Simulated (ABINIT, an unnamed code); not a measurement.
# Mo (Im-3m): electron-phonon coupling, part 7 of 7

How strong is the electron-phonon coupling in Mo (Im-3m)?

ABINIT 10.8.3; DFT PBE, scalar-relativistic, plane waves, PseudoDojo norm-conserving pseudopotentials.

So far, electron-phonon coupling constant: step 10 (coupling on the Fermi surface) 0.397; step 11 (integration Gaussian, broadening 0.005 Ha) 0.462; step 12 (integration Gaussian, broadening 0.01 Ha) 0.527. Also logarithmic mean frequency weighted by the coupling (K): step 10 266; step 11 266; step 12 268.

### Step 14. Cross-check with the unnamed code (continued)

Alpha^2 F against phonon energy; read off at these points:

phonon energy (meV), alpha^2 F and a bar:
```
      1.0      0.000 
      2.0      0.000 
      3.0      0.001 
      4.0      0.001 
      5.0      0.002 
      6.0      0.003 
      7.0      0.004 
      8.0      0.005 
      9.0      0.007 
     10.0      0.010 
     11.0      0.013 #
     12.0      0.016 #
     13.0      0.020 #
     14.0      0.026 #
     15.0      0.034 ##
     16.0      0.048 ##
     17.0      0.074 ###
     18.0      0.170 ########
     19.0      0.338 ################
     20.0      0.411 ###################
     21.0      0.450 #####################
     22.0      0.573 ##########################
     22.5      0.653 ##############################
     23.0      0.441 ####################
     24.0      0.384 ##################
     25.0      0.301 ##############
     26.0      0.243 ###########
     27.0      0.168 ########
     28.0      0.296 ##############
     29.0      0.393 ##################
     30.0      0.448 #####################
     30.3      0.524 ########################
     31.0      0.079 ####
     32.0      0.011
```

### Step 15. The two compared: ABINIT PseudoDojo and the unnamed code, PseudoDojo

Worked out from the results:

* root-mean-square difference: 0.01 cm⁻¹
* largest difference: 0.04 cm⁻¹
* root-mean-square difference on the path: 0 cm⁻¹
* largest difference on the path: 0.1 cm⁻¹

The two runs side by side. Further quantities:

| quantity | ABINIT PseudoDojo | unnamed code, PseudoDojo |
| --- | --- | --- |
| λ | 0.3966 | 0.442 |
| ω_log (K) | 265.9 | 255.5 |

The interpolated bands of the two lie on top of each other.

At the solved wavevectors the largest difference (acoustic modes at Γ apart) is 0.02 % of the highest mode; λ differs by 10 %.

### Step 16. Summary of results

| Item | Value |
| --- | --- |
| space group after relaxation | Im-3m |
| volume per atom | 15.8 Å³ |
| q mesh | 6×6×6 |
| lowest mode on the q mesh (acoustic ones at the zone centre apart) | 76.4 cm⁻¹ |
| zero-point energy per atom | 35.6 meV |
| heat capacity at 300 K | 23.2 J/(mol atoms K) |
| vibrational entropy at 300 K | 28.7 J/(mol atoms K) |
| electron-phonon coupling constant | 0.397 |
| logarithmic mean frequency weighted by the coupling | 265.9 K |
| density of states at the Fermi level | 0.597 states/eV/cell |
| imaginary modes on the q mesh | none |
| largest difference from the unnamed code, PseudoDojo | 0.04 cm⁻¹ |

What this shows: These meshes don't fix the electron-phonon coupling of Mo (Im-3m): λ on the q mesh runs from 0.40 to 0.53 with the way of summing. Mo (Im-3m) is dynamically stable on the 6×6×6 mesh; its spectrum reaches 263 cm⁻¹. The base run prints -0.57 GPa, mostly the error of a finite basis; the relaxation, with a smoothed and higher cutoff, had brought the cell to rest. λ is 0.40 by tetrahedra on the dense mesh and 0.44 by the unnamed code's sums without a broadening; neither is converged in the meshes. ABINIT PseudoDojo and the unnamed code, PseudoDojo agree to 0.04 cm⁻¹ (0.02 % of the highest mode compared) on all solved modes but the acoustic ones at Γ. These are harmonic frequencies at zero temperature: anharmonic shifts and linewidths and thermal expansion are left out. In a metal the frequencies hang on the k mesh and the smearing, most of all near Kohn anomalies. The unnamed code warns that the cutoff lies 10 % under the one recommended for these files; agreement at one cutoff is not convergence.

Cost of the run (unnamed code, DFPT phonons and electron-phonon coupling, PBE, Mo, 1 atom, k-mesh 12×12×12, cutoff 979.6 eV, q-mesh 6×6×6): 4.4 min of wall time on 16 threads of Arm Neoverse V2, shared host.

[Host names and launcher messages were left out of these logs when they were recorded.]

[Logs are printed without paths, hosts, clocks, repeated set-up lines and the standing remarks that a program may print on its own settings, such as how far it seeks lower states.]

[Hosts, paths, dates, database ids (printed as entryN), source tags and the programs' standing remarks are cut or masked in the printed files.]
